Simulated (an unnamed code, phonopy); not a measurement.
Records of electronic-structure calculations.

### Mg2Ge (Fm-3m): phonons against volume

It takes space group Fm-3m (No. 225, cubic). The conventional cell has a = 6.422 Å, b = 6.422 Å, c = 6.422 Å, α = 90.00°, β = 90.00°, γ = 90.00°. Nearest to Mg lie 4 Ge at 2.78 Å. Ge has 8 Mg at 2.78 Å nearest. Farther neighbours are not listed.

```
method                                 : DFT PBE, scalar-relativistic, plane waves, PAW
program                                : the unnamed code and phonopy 4.10.0
settings of one run                    : cutoff 420 eV, 12×12×12 k-mesh, Gaussian occupations, smearing width 0.01 eV, 4×4×4 q-mesh
cost                                   : 14 runs, 1.7 h in all on 4 threads of Arm Neoverse N1, shared host (the runs of this entry)
notes                                  : The database entry behind the starting cell differs from later determinations by our own check (0.1 to 0.3 % short, probably kX units). The program’s warnings: phonon interpolation lacks quadrupole term.
volume expansion coefficient at 300 K  : 55 1e-6/K
isothermal bulk modulus at 300 K       : 45.82 GPa
C_P at 300 K                           : 23.91 J/mol-atom/K
Grüneisen parameter at 300 K           : 1.462
mean mode Grüneisen parameter at 300 K : 1.43
```

Near room temperature Mg2Ge expands by 55 × 10⁻⁶/K in volume by PBE, with C_P = 23.9 J/(mol K) per mole of atoms and B_T = 45.8 GPa. The table stops at 625 K because beyond it the fitted volume comes within 1 % of the largest computed cell, where the fit loses its support.

[Logs are printed without paths, hosts, clocks, repeated set-up lines and the standing remarks that a program may print on its own settings, such as how far it seeks lower states.]

[Hosts, paths, dates, database ids (printed as entryN), source tags and the programs' standing remarks are cut or masked in the printed files.]

[A step with changed settings may run another functional than the one named; its input shows which.]

[Pressures of single members of a volume series are the stress at the run's cutoff; with an incomplete basis they can lie off −dE/dV of the same runs, and they are not shown converged.]
